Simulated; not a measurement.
**ZnS (F-43m): C_Zn, q = −1**

Wanted: the geometry of C_Zn at charge −1 in ZnS (F-43m), and the states that it brings. We take a cell of 54 host atoms with 1 Zn taken out and 1 C put in.

Main program and level: unnamed code; plane-wave PAW DFT, r2SCAN; relaxation and single points of a defect supercell at fixed charge in a uniform background.

**1. Set-up**

The cell holds 54 atoms: 26 Zn, 27 S and 1 C. Cell: a = 11.435 Å, b = 11.435 Å, c = 11.435 Å, α = 60.0°, β = 60.0°, γ = 60.0°. It derives from ZnS (space group F-43m). Nearest the centre at fractional (0.667, 0.333, 0.667): C47 at 0.00 Å, S22 at 2.33 Å, S40 at 2.33 Å, S24 at 2.33 Å, S28 at 2.33 Å, Zn43 at 3.81 Å, Zn35 at 3.81 Å, Zn11 at 3.81 Å. The cell carries charge −1.

The host's dielectric constants go in as inputs: 6.09 for the electrons alone, 9.21 with the ions, computed on the host (DFPT, PBEsol, on the r2SCAN cell), and a cell off the functional's own equilibrium shifts the ionic part.

The cell's shortest repeat is 11.4 Å.

The run is spin-polarised, with the moment locked to 1 μB.

**2. Geometry, r2SCAN**

Each atom starts 0.05 Å or so off its site in a random direction: a symmetric start keeps its symmetry, and would miss off-centre moves and Jahn–Teller distortions. Forces are taken at one point at (¼, ¼, ¼). The cell holds 1 electron more than the neutral one, with a uniform background that keeps it neutral on the whole. The electron count is odd, so at least one spin is unpaired; this run locks the moment at 1 μB.

qm1_M1.relax/input.yaml reads:

```yaml
crystal:
  lattice:
    - [0.0, 8.08548368, 8.08548368]
    - [8.08548368, 0.0, 8.08548368]
    - [8.08548368, 8.08548368, 0.0]
  atoms:
    - { symbol: Zn, position: [0.0, 0.0, 0.0] }
    - { symbol: S, position: [0.25, 0.25, 0.25] }
    - { symbol: Zn, position: [0.0, 0.0, 0.33333333] }
    - { symbol: S, position: [0.25, 0.25, 0.58333333] }
    - { symbol: Zn, position: [0.0, 0.0, 0.66666667] }
    - { symbol: S, position: [0.25, 0.25, 0.91666667] }
    - { symbol: Zn, position: [0.0, 0.33333333, 0.0] }
    - { symbol: S, position: [0.25, 0.58333333, 0.25] }
    - { symbol: Zn, position: [0.0, 0.33333333, 0.33333333] }
    - { symbol: S, position: [0.25, 0.58333333, 0.58333333] }
    - { symbol: Zn, position: [0.0, 0.33333333, 0.66666667] }
    - { symbol: S, position: [0.25, 0.58333333, 0.91666667] }
    - { symbol: Zn, position: [0.0, 0.66666667, 0.0] }
    - { symbol: S, position: [0.25, 0.91666667, 0.25] }
    - { symbol: Zn, position: [0.0, 0.66666667, 0.33333333] }
    - { symbol: S, position: [0.25, 0.91666667, 0.58333333] }
    - { symbol: Zn, position: [0.0, 0.66666667, 0.66666667] }
    - { symbol: S, position: [0.25, 0.91666667, 0.91666667] }
    - { symbol: Zn, position: [0.33333333, 0.0, 0.0] }
    - { symbol: S, position: [0.58333333, 0.25, 0.25] }
    - { symbol: Zn, position: [0.33333333, 0.0, 0.33333333] }
    - { symbol: S, position: [0.58333333, 0.25, 0.58333333] }
    - { symbol: Zn, position: [0.33333333, 0.0, 0.66666667] }
    - { symbol: S, position: [0.58333333, 0.25, 0.91666667] }
    - { symbol: Zn, position: [0.33333333, 0.33333333, 0.0] }
    - { symbol: S, position: [0.58333333, 0.58333333, 0.25] }
    - { symbol: Zn, position: [0.33333333, 0.33333333, 0.33333333] }
    - { symbol: S, position: [0.58333333, 0.58333333, 0.58333333] }
    - { symbol: Zn, position: [0.33333333, 0.33333333, 0.66666667] }
    - { symbol: S, position: [0.58333333, 0.58333333, 0.91666667] }
    - { symbol: Zn, position: [0.33333333, 0.66666667, 0.0] }
    - { symbol: S, position: [0.58333333, 0.91666667, 0.25] }
    - { symbol: Zn, position: [0.33333333, 0.66666667, 0.33333333] }
    - { symbol: S, position: [0.58333333, 0.91666667, 0.58333333] }
    - { symbol: Zn, position: [0.33333333, 0.66666667, 0.66666667] }
    - { symbol: S, position: [0.58333333, 0.91666667, 0.91666667] }
    - { symbol: Zn, position: [0.66666667, 0.0, 0.0] }
    - { symbol: S, position: [0.91666667, 0.25, 0.25] }
    - { symbol: Zn, position: [0.66666667, 0.0, 0.33333333] }
    - { symbol: S, position: [0.91666667, 0.25, 0.58333333] }
    - { symbol: Zn, position: [0.66666667, 0.0, 0.66666667] }
    - { symbol: S, position: [0.91666667, 0.25, 0.91666667] }
    - { symbol: Zn, position: [0.66666667, 0.33333333, 0.0] }
    - { symbol: S, position: [0.91666667, 0.58333333, 0.25] }
    - { symbol: Zn, position: [0.66666667, 0.33333333, 0.33333333] }
    - { symbol: S, position: [0.91666667, 0.58333333, 0.58333333] }
    - { symbol: C, position: [0.66666667, 0.33333333, 0.66666667] }
    - { symbol: S, position: [0.91666667, 0.58333333, 0.91666667] }
    - { symbol: Zn, position: [0.66666667, 0.66666667, 0.0] }
    - { symbol: S, position: [0.91666667, 0.91666667, 0.25] }
    - { symbol: Zn, position: [0.66666667, 0.66666667, 0.33333333] }
    - { symbol: S, position: [0.91666667, 0.91666667, 0.58333333] }
    - { symbol: Zn, position: [0.66666667, 0.66666667, 0.66666667] }
    - { symbol: S, position: [0.91666667, 0.91666667, 0.91666667] }
  host:
    repeats: [3, 3, 3]
    atoms:
      - { symbol: Zn, position: [0.0, 0.0, 0.0] }
      - { symbol: S, position: [0.75, 0.75, 0.75] }
total_charge: -1
basis:
  ecutwfc: 500
  xc_grid: 2
hamiltonian:
  xc: r2scan
  pseudopotentials: { kind: paw, paw: { folder: soft_1 } }
kpoints:
  mp_grid: { grid: [1, 1, 1], shift: [0.25, 0.25, 0.25] }
magnetization:
  spin_polarized: true
  initial_magnetization: 1
  spin_locking: { lock_magnetization: hard }
scf:
  occupations: { method: fixed }
  max_iter: 80
output:
  forces: true
  charged_corrections:
    epsilon: 6.09
    static_epsilon: 9.21
    defect_position: [0.666667, 0.333333, 0.666667]
relax:
  f_tol: 0.02
  max_steps: 80
  random_displacement: { amplitude: 0.05, seed: 7317 }
checkpoint:
  write: "../qm1_M1.relax.run"
  compress: false
  write_wavefunctions: true
  write_every: 100000
```

Started as:

```sh
dft run input.yaml --threads 4 --pin off --max-ram 15073MiB --backend cpu --events-out ev --progress --plain --runs-dir out
```

Numbers of over 12 decimals in the logs are rounded to 6 here.

What it wrote:

```text
[... repeated set-up lines and file paths are left out, and long positions are rounded to six places ...]
Warning: This run holds its total moment fixed (magnetization.spin_locking.lock_magnetization: hard) and mixes its density by anderson or broyden (scf.mixing.algorithm, typed or taken by auto). [...]
Engine: dft, aarch64-unknown-linux-gnu
Pseudopotentials: kind: paw
Pseudopotential: Zn, paw, valence charge 12, recommended cutoff 500 eV (meta_gga), soft_1/Zn.paw
Pseudopotential: S, paw, valence charge 6, recommended cutoff 500 eV (meta_gga), soft_1/S.paw
Pseudopotential: C, paw, valence charge 4, recommended cutoff 500 eV (meta_gga), soft_1/C.paw
Functional definition: r2SCAN
  parameter k0 = 0.174
  parameter k1 = 0.065
  parameter a1 = 4.9479
  exchange = r2scan_x(k0 = k0, k1 = k1, a1 = a1)
  correlation = r2scan_c
Crystal: 54 atoms, lattice volume = 1057.178 Å³
Basis set: ecut = 500 eV, 26813 PW (Γ), exchange–correlation on 180×180×180 points (8 copies of the dense FFT grid, shifted against one another)
Bands: 294, of which v1, the nominal top of the filled ones, is band 240 counted from 1 (239 counted from 0)
Symmetry: 1 space group operations
k-points: 1
Non-local potential: Zn, projectors of the file, l = 0: 2, l = 1: 2, l = 2: 3, l = 3: 1
Non-local potential: S, projectors of the file, l = 0: 2, l = 1: 2, l = 2: 1
Non-local potential: C, projectors of the file, l = 0: 2, l = 1: 2, l = 2: 1
PAW form: soft (Blöchl's): semilocal exchange-correlation on the pseudo side does not see the compensation charge
PAW frozen core: Zn, regenerated for the run's functional (the file was generated under x = pbe(κ = 0.804, μ = 0.219515), c = pbe(β = 0.066725))
PAW frozen core: S, regenerated for the run's functional (the file was generated under x = pbe(κ = 0.804, μ = 0.219515), c = pbe(β = 0.066725))
PAW frozen core: C, regenerated for the run's functional (the file was generated under x = pbe(κ = 0.804, μ = 0.219515), c = pbe(β = 0.066725))
PAW one-centre angular grid: Zn, 590 points (default); XC on 160 Gauss nodes
PAW one-centre angular grid: S, 302 points (default); XC on 160 Gauss nodes
PAW one-centre angular grid: C, 302 points (default); XC on 219 of its mesh's 2255 points in the sphere
Initial density: superposition of atomic densities (chi_scale 0.1, normalization cell, long waves kept (reshape's long-wave potential 0.26 eV rms))
Starting moments: Σ|m| = 1 μB on 54 of 54 sites
Initial wavefunctions: pseudopotential atomic-orbital guess
Functional: x = r2scan, c = r2scan; τ floored in thin density (d = 2e-4 eV/Å³)
SCF iter   1: F=—  HF=-111212.041991 eV  |F-HF|=—  |Δ(HF+E_count)|=         —  Δρ=2.48e-2 (↑2.29e-2 ↓2.48e-2)  dr2=1.98e1  dr2_τ=1.40e-1  dr2_m=1.61e-2  M=1.000 μB ∫|m|=1.001 μB  β_m=1.20  ethr=3.10e-3  ⟨swp⟩=5.0  Hψ=2146  notcnv=0  defer=100
preconditioner: auto → Resta (q_TF=auto, 2.391 Å⁻¹)  ε∞=5.5  [insulator: Δε(μ)=0.695 eV  Ē_g=11.739 eV  n_scr=258 (ndim 8)  ℏωp=25.0 eV  f_vac=0.000  ε∞_Penn≈5.5]
spin=Collinear: Resta preconditioning applied to the charge; magnetization (m = ρ↑ − ρ↓) channel mixes plain (no charge-response kernel on spin).
SCF iter   2: F=—  HF=-111210.584410 eV  |F-HF|=—  |Δ(HF+E_count)|=    1.46e0  Δρ=1.44e-2 (↑1.44e-2 ↓1.43e-2)  dr2=7.48e0  dr2_τ=1.39e-2  dr2_m=3.11e-4  M=1.000 μB ∫|m|=1.037 μB  β_m=1.20  ethr=3.10e-3  ⟨swp⟩=4.0  Hψ=1078  notcnv=0  defer=102  κ⁻¹=1.0e0(r=1)
SCF iter   3: F=—  HF=-111210.633250 eV  |F-HF|=—  |Δ(HF+E_count)|=   4.88e-2  Δρ=1.12e-2 (↑1.12e-2 ↓6.06e-3)  dr2=3.43e0  dr2_τ=3.18e-2  dr2_m=1.78e-1  M=1.000 μB ∫|m|=1.152 μB  β_m=1.20  ethr=1.56e-3  ⟨swp⟩=3.5  Hψ=1000  notcnv=0  defer=103  κ⁻¹=5.5e-2(r=2)
SCF iter   4: F=—  HF=-111210.658837 eV  |F-HF|=—  |Δ(HF+E_count)|=   2.56e-2  Δρ=9.44e-3 (↑9.44e-3 ↓5.87e-3)  dr2=2.50e0  dr2_τ=1.58e-2  dr2_m=9.89e-2  M=1.000 μB ∫|m|=1.135 μB  β_m=1.20  ethr=7.17e-4  ⟨swp⟩=2.5  Hψ=1073  notcnv=0  defer=105  κ⁻¹=4.2e-3(r=3)
SCF iter   5: F=—  HF=-111210.581789 eV  |F-HF|=—  |Δ(HF+E_count)|=   7.70e-2  Δρ=3.27e-3 (↑2.77e-3 ↓3.27e-3)  dr2=3.66e-1  dr2_τ=2.28e-3  dr2_m=1.00e-2  M=1.000 μB ∫|m|=1.217 μB  β_m=1.20  ethr=5.21e-4  ⟨swp⟩=4.0  Hψ=1258  notcnv=0  defer=105  κ⁻¹=7.7e-4(r=4)
SCF iter   6: F=—  HF=-111210.670472 eV  |F-HF|=—  |Δ(HF+E_count)|=   8.87e-2  Δρ=1.35e-3 (↑1.35e-3 ↓1.29e-3)  dr2=6.63e-2  dr2_τ=6.52e-4  dr2_m=2.71e-3  M=1.000 μB ∫|m|=1.163 μB  β_m=1.20  ethr=7.65e-5  ⟨swp⟩=3.5  Hψ=1013  notcnv=0  defer=105  κ⁻¹=6.7e-4(r=5)
SCF iter   7: F=—  HF=-111210.680994 eV  |F-HF|=—  |Δ(HF+E_count)|=   1.05e-2  Δρ=9.15e-4 (↑9.15e-4 ↓8.62e-4)  dr2=2.74e-2  dr2_τ=1.68e-4  dr2_m=5.76e-4  M=1.000 μB ∫|m|=1.149 μB  β_m=1.20  ethr=1.38e-5  ⟨swp⟩=3.5  Hψ=958  notcnv=0  defer=105  κ⁻¹=2.7e-4(r=6)
SCF iter   8: F=—  HF=-111210.685823 eV  |F-HF|=—  |Δ(HF+E_count)|=   4.83e-3  Δρ=5.60e-4 (↑5.60e-4 ↓4.64e-4)  dr2=8.67e-3  dr2_τ=4.72e-5  dr2_m=1.98e-4  M=1.000 μB ∫|m|=1.159 μB  β_m=1.20  ethr=5.72e-6  ⟨swp⟩=3.5  Hψ=942  notcnv=0  defer=105  κ⁻¹=1.7e-4(r=7)
SCF iter   9: F=—  HF=-111210.687487 eV  |F-HF|=—  |Δ(HF+E_count)|=   1.66e-3  Δρ=4.27e-4 (↑4.27e-4 ↓3.28e-4)  dr2=4.13e-3  dr2_τ=1.24e-5  dr2_m=5.06e-5  M=1.000 μB ∫|m|=1.158 μB  β_m=1.20  ethr=1.81e-6  ⟨swp⟩=3.0  Hψ=1030  notcnv=0  defer=105  κ⁻¹=3.4e-5(r=8)
SCF iter  10: F=—  HF=-111210.688102 eV  |F-HF|=—  |Δ(HF+E_count)|=   6.15e-4  Δρ=2.68e-4 (↑2.68e-4 ↓2.15e-4)  dr2=1.62e-3  dr2_τ=4.56e-6  dr2_m=2.05e-5  M=1.000 μB ∫|m|=1.156 μB  β_m=1.20  ethr=8.62e-7  ⟨swp⟩=3.0  Hψ=941  notcnv=0  defer=105  κ⁻¹=2.1e-5(r=8)
SCF iter  11: F=—  HF=-111210.688242 eV  |F-HF|=—  |Δ(HF+E_count)|=   1.40e-4  Δρ=1.38e-4 (↑1.38e-4 ↓1.26e-4)  dr2=5.48e-4  dr2_τ=1.39e-6  dr2_m=3.15e-6  M=1.000 μB ∫|m|=1.157 μB  β_m=1.20  ethr=3.38e-7  ⟨swp⟩=2.5  Hψ=1022  notcnv=0  defer=105  κ⁻¹=6.8e-5(r=8)
SCF iter  12: F=—  HF=-111210.688211 eV  |F-HF|=—  |Δ(HF+E_count)|=   3.06e-5  Δρ=6.30e-5 (↑5.68e-5 ↓6.30e-5)  dr2=1.30e-4  dr2_τ=6.71e-7  dr2_m=2.90e-6  M=1.000 μB ∫|m|=1.157 μB  β_m=1.20  ethr=1.14e-7  ⟨swp⟩=2.0  Hψ=920  notcnv=0  defer=105  κ⁻¹=3.1e-5(r=8)
SCF iter  13: F=—  HF=-111210.688262 eV  |F-HF|=—  |Δ(HF+E_count)|=   5.06e-5  Δρ=4.35e-5 (↑4.35e-5 ↓3.34e-5)  dr2=3.12e-5  dr2_τ=1.92e-7  dr2_m=2.49e-6  M=1.000 μB ∫|m|=1.157 μB  β_m=1.20  ethr=2.71e-8  ⟨swp⟩=2.5  Hψ=942  notcnv=0  defer=105  κ⁻¹=4.8e-5(r=8)
SCF iter  14: F=—  HF=-111210.688287 eV  |F-HF|=—  |Δ(HF+E_count)|=   2.49e-5  Δρ=3.75e-5 (↑3.75e-5 ↓2.10e-5)  dr2=1.98e-5  dr2_τ=1.06e-7  dr2_m=1.91e-6  M=1.000 μB ∫|m|=1.157 μB  β_m=1.20  ethr=6.52e-9  ⟨swp⟩=3.0  Hψ=953  notcnv=0  defer=105  κ⁻¹=9.5e-5(r=8)
[...]
relax step  30: F+E_penalty+E_count = -111212.89827872 eV  Δ(F+E_penalty+E_count) = -5.710e-5 eV  max|allowed force component| = 1.027e-1 eV/Å  Δτ_max = 0.0352 Å  (9 SCF iters, dr2 threshold 7.93e-7 eV, accepted)
relax step  31: F+E_penalty+E_count = -111212.90102227 eV  Δ(F+E_penalty+E_count) = -2.744e-3 eV  max|allowed force component| = 1.090e-2 eV/Å  Δτ_max = 0.0200 Å  (7 SCF iters, dr2 threshold 5.50e-6 eV, accepted)
iter 1 solved again at ethr=2.76e-10 eV; its pass at ethr=3.10e-3 eV (dr2=1.32e-6 eV) is discarded
SCF iter   1: F=—  HF=-111212.901022 eV  |F-HF|=—  |Δ(HF+E_count)|=         —  Δρ=5.77e-6 (↑5.50e-6 ↓5.77e-6)  dr2=1.32e-6  dr2_τ=5.72e-9  dr2_m=3.00e-8  M=1.000 μB ∫|m|=1.217 μB  β_m=1.20  ethr=2.76e-10  ⟨swp⟩=1.0  Hψ=1480  notcnv=0  defer=105
SCF iter   2: F=—  HF=-111212.901022 eV  |F-HF|=—  |Δ(HF+E_count)|=   2.00e-7  Δρ=4.14e-6 (↑3.95e-6 ↓4.14e-6)  dr2=7.83e-7  dr2_τ=2.54e-9  dr2_m=3.29e-9  M=1.000 μB ∫|m|=1.217 μB  β_m=1.20  ethr=2.76e-10  ⟨swp⟩=2.0  Hψ=965  notcnv=0  defer=105  κ⁻¹=1.0e0(r=1)
SCF iter   3: F=—  HF=-111212.901023 eV  |F-HF|=—  |Δ(HF+E_count)|=   2.04e-7  Δρ=1.60e-6 (↑1.60e-6 ↓1.49e-6)  dr2=1.48e-7  dr2_τ=5.11e-10  dr2_m=3.96e-9  M=1.000 μB ∫|m|=1.217 μB  β_m=1.20  ethr=1.64e-10  ⟨swp⟩=2.5  Hψ=967  notcnv=0  defer=105  κ⁻¹=3.0e-2(r=2)
SCF iter   4: F=-111212.901023 eV  HF=-111212.901023 eV  |F-HF|=4.22e-10  |Δ(HF+E_count)|=   5.32e-8  Δρ=7.75e-7 (↑7.75e-7 ↓7.67e-7)  dr2=3.94e-8  dr2_τ=1.57e-10  dr2_m=8.56e-10  M=1.000 μB ∫|m|=1.217 μB  ethr=2.09e-11  ⟨swp⟩=4.0  Hψ=1978  notcnv=0
SCF 32 converged in 4 iterations: F = -111212.901023 eV  dr2 = 3.94e-8
relax step  32: F+E_penalty+E_count = -111212.90102266 eV  Δ(F+E_penalty+E_count) = -3.898e-7 eV  max|allowed force component| = 1.115e-2 eV/Å  Δτ_max = 0.0000 Å  (4 SCF iters, accepted)
NSCF: frozen V_eff on 1 k-points
the band table was solved once a step of the walk had ended and its energy, with any forces and stress, was formed, with the checks that follow a solve (2616 applications of the Hamiltonian). They found nothing against the state; [...]
iter 1 solved again at ethr=8.19e-12 eV; its pass at ethr=3.10e-3 eV (dr2=3.92e-8 eV) is discarded
SCF iter   1: F=—  HF=-111212.901023 eV  |F-HF|=—  |Δ(HF+E_count)|=         —  Δρ=7.75e-7 (↑7.75e-7 ↓7.67e-7)  dr2=3.94e-8  dr2_τ=1.57e-10  dr2_m=8.56e-10  M=1.000 μB ∫|m|=1.217 μB  β_m=1.20  ethr=8.19e-12  ⟨swp⟩=1.0  Hψ=1638  notcnv=0
SCF iter   2: F=-111212.901023 eV  HF=-111212.901023 eV  |F-HF|=8.15e-10  |Δ(HF+E_count)|=   4.31e-9  Δρ=5.62e-7 (↑5.44e-7 ↓5.62e-7)  dr2=2.45e-8  dr2_τ=5.30e-11  dr2_m=4.56e-11  M=1.000 μB ∫|m|=1.217 μB  ethr=8.19e-12  ⟨swp⟩=3.0  Hψ=1499  notcnv=0
SCF 33 converged in 2 iterations: F = -111212.901023 eV  dr2 = 2.45e-8
NSCF: frozen V_eff on 1 k-points
the band table was solved once a step of the walk had ended and its energy, with any forces and stress, was formed, with the checks that follow a solve (1810 applications of the Hamiltonian). They found nothing against the state; [...]
SCF converged after 2 iterations
Stability not checked: this state was not tested for a lower state beside it, because the mixer in use, unlike msr1, does not test its closes by its own steps (another_mixer; see scf.mixing.algorithm and scf.lower_state_search)
Magnetization: 1.0000 μB (240.0000 up, 239.0000 down)
Absolute magnetization: 1.2235 μB (∫|ρ↑−ρ↓|, with the PAW one-centre terms)
Spin contamination: 0.0114 ħ² per cell (⟨S²⟩ above its minimum at these occupations)
Per-site moments (μB) at R_I (Å): [(-4.787490116892348e-7, 0.955583), (0.00456475, 0.940803), (-9.685002672798961e-6, 0.958593), [... 51 left out ...]
Free energy (F): -111212.901023 eV
Harris-Foulkes:  -111212.901023 eV  (|F-HF|=8.15e-10)
Internal energy: -111212.901023 eV  (E = F + TS)
E sigma→0 (E₀):  -111212.901023 eV
Fermi energy:    6.560212 (↑ 6.560212, ↓ 5.987875) eV
--- Per-component energies (eV) ---
  E_band       = -99.458421
  E_kinetic    = 6755.963817
  E_local      = -59912.662797  (includes V_loc(G=0)·N_el)
  E_nonlocal   = 22445.069641
  E_hartree    = 22936.524762
  E_xc         = -4140.432607
  E_vxc        = -3815.451354  (∫ρ·V_xc dr)
  E_paw        = -66589.596378  (= ΣΔE_a)
  E_vpaw       = -11630.964565  (= ΣTr[D̂ρ^β])
  E_aug_tail   = 0.001879  (compensation charges beyond the density's cutoff)
  E_vtau       = 185.535385  (kinetic-family band-sum trace: ∫τ·v_τ [+ j·A + Jᵃ·Aᵃ] dr)
  E_ewald      = -32700.032825
  E_core_change = -7.736514  (= ΣΔE_core)
  E_smearing   = -0.000000  (= −TS)
  E_closure    = -0.000000  (closes the sum)
  E_deformation_potential = -11.809009  (in the stress; not in F)
  Σ components = -111212.901023   (vs F -111212.901023, Δ=0.00e0)
--- Forces (eV/Å), atoms counted from 1 ---
  atom   1  Zn    -0.00099816    -0.00072093     0.00215830
  atom   2  S     -0.00124625    -0.00746855    -0.00012650
  [... 8 atoms left out ...]
  atom  11  Zn     0.00197425    -0.00049446    -0.00007908
  [... 10 atoms left out ...]
  atom  22  S     -0.00312265    -0.00202791    -0.00424900
  [... 1 atom left out ...]
  atom  24  S      0.00662618     0.00034313     0.01096433
  atom  25  Zn     0.00255852     0.00357439    -0.00258004
  [... 2 atoms left out ...]
  atom  28  S      0.00857169    -0.00789686    -0.00733099
  [... 6 atoms left out ...]
  atom  35  Zn    -0.01113720     0.01083963    -0.00141283
  [... 4 atoms left out ...]
  atom  40  S      0.00410643    -0.00071802    -0.00349711
  [... 2 atoms left out ...]
  atom  43  Zn     0.00037104    -0.00027335     0.00425784
  [... 3 atoms left out ...]
  atom  47  C     -0.00197128    -0.00001257     0.00846244
  [... 5 atoms left out ...]
  atom  53  Zn    -0.00718411     0.00420108    -0.00201449
  [... 1 atom left out ...]
  max |Σ_I F_I| component: 5.22e-4 eV/Å
--- Charged-cell corrections in eV (Makov–Payne, q = -1.000 e, ε = 9.210) ---
  F (periodic)     = -111212.901023  (uncorrected; the corrections below are reported, never added to it)
  E_corr1          = +0.221642  (monopole, q²α_M/2εL)
  F Makov-Payne    = -111212.679380  (F + E_corr1; no measured alignment; for a localised charge, not one spread in a band: unchecked)
  no potential alignment in this run, which stands beside a crystal: run the host's input off dft write-host-input, and read the two finished runs by dft place-levels (neither reads a slab, a wire or a sheet, whose cell leaves a vacuum)
--- Band table (eV) ---
  k-point 0 ↑: bands = ["-10.1151", "-8.1904", "-8.0764", "-7.7599", [... 286 left out ...] "12.6933", "12.7308", "12.8328", "12.8439"]
  k-point 0 ↓: bands = ["-9.7508", "-8.1723", "-8.0467", "-7.7548", [... 286 left out ...] "12.7032", "12.7505", "12.8394", "12.8547"]
--- Relaxed structure (32 steps of the walk, 30 accepted, 0 SCFs on fresh bases) ---
  F+E_penalty+E_count = -111212.90102266 eV   max|allowed force component| = 1.115e-2 eV/Å
  atoms:
    - { symbol: Zn, position: [0.000303, -0.001863, -0.002996] }
    - { symbol: S, position: [0.246952, 0.247650, 0.258120] }
    [... 8 atoms left out ...]
    - { symbol: Zn, position: [-0.004242, 0.335023, 0.657541] }
    [... 10 atoms left out ...]
    - { symbol: S, position: [0.577502, 0.251600, 0.616860] }
    [... 1 atom left out ...]
    - { symbol: S, position: [0.570832, 0.247196, 0.897095] }
    - { symbol: Zn, position: [0.316845, 0.326726, 0.014322] }
    [... 2 atoms left out ...]
    - { symbol: S, position: [0.603756, 0.613834, 0.557107] }
    [... 6 atoms left out ...]
    - { symbol: Zn, position: [0.405699, 0.551038, 0.689475] }
    [... 4 atoms left out ...]
    - { symbol: S, position: [0.904944, 0.253563, 0.587883] }
    [... 2 atoms left out ...]
    - { symbol: Zn, position: [0.665002, 0.339679, -0.015524] }
    [... 3 atoms left out ...]
    - { symbol: C, position: [0.525032, 0.336718, 0.738445] }
    [... 5 atoms left out ...]
    - { symbol: Zn, position: [0.673950, 0.684120, 0.653930] }
    [... 1 atom left out ...]
```

Wall time 26 min (4 threads of Arm Neoverse V2, shared host); peak memory 4.9 GiB; 1.7 h of CPU time.

(Continued in part 2 of 2.)

[Logs are printed without paths, hosts, clocks, repeated set-up lines and the standing remarks that a program may print on its own settings, such as how far it seeks lower states.]

[Hosts, paths, dates, database ids (printed as entryN), source tags and the programs' standing remarks are cut or masked in the printed files.]

[A defect's name tells the site on which it was built; relaxed atoms can leave that site.]

[For some hosts the program warned that the k-mesh of the response run may be too coarse for force constants and the static dielectric constant; such warnings are not shown here.]
